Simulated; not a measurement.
Entries from a set of simulations; values are calculated unless marked as measured.

## Optical response of a layer of MnI2 (model structure)

The cell holds 3 atoms: 2 I and 1 Mn. Its edges and angles: a = 4.220 Å, b = 4.220 Å, c = 18.350 Å, α = 90.0°, β = 90.0°, γ = 60.0°. All Br replaced by I in a single layer of MnBr2. Vacuum lies along c.

```xyz
3
Lattice="4.2203 0.0000 0.0000 2.1101 3.6549 0.0000 0.0000 0.0000 18.3500" Properties=species:S:1:pos:R:3
I     4.2203    2.4366    7.5010
I     2.1101    1.2183   10.8490
Mn    0.0000    0.0000    9.1750
```

| Property | Result |
| --- | --- |
| method | DFT, PBE+U, plane-wave PAW, default files, scalar-relativistic, independent-particle optical response without local fields (and 2 further levels or steps) |
| program | unnamed code |
| settings of one run | response mesh 15×15×1, line width 0.1 eV, cutoff 420 eV, Gaussian occupations, smearing width 0.02 eV, geometry relaxed, collinear spin, starting moments 0 0 4 μB |
| cost | 3 runs, 2 min in all on 4 threads of Intel Xeon Platinum 8259CL at 2.50GHz (Skylake/Cascade Lake), shared host (the runs of this entry) |
| notes | The run is spin-polarised, with a total moment of 5.00 μB a cell (absolute 5.00). Values taken over the cell’s volume include its vacuum. The program’s warnings: optics gap not shown off mesh. Excitons and phonon-assisted transitions are missing, and so are local fields. Spin-orbit coupling is left out although heavy atoms are present. The magnetic state comes from one start and need not be the lowest. |
| gap on the path | 2.90 eV |
| static polarisability along x | 2.39 Å |
| onset (0.5 % absorbance, or the direct gap if higher) | 3.53 eV |
| strongest absorbance peak | 6.57 eV |
| peak absorbance | 17.9 % |

At this level (PBE+U, independent particles) the MnI2 sheet has a static in-plane polarisability of 2.39 Å and absorbs 0.0 % of green light at normal incidence. In the base run the highest peak of the absorbance is 17.9 % of normally incident light, at 6.57 eV (E ∥ x, up to 15 eV).

[Logs are printed without paths, hosts, clocks, repeated set-up lines and the standing remarks that a program may print on its own settings, such as how far it seeks lower states.]

[Hosts, paths, dates, database ids (printed as entryN), source tags and the programs' standing remarks are cut or masked in the printed files.]
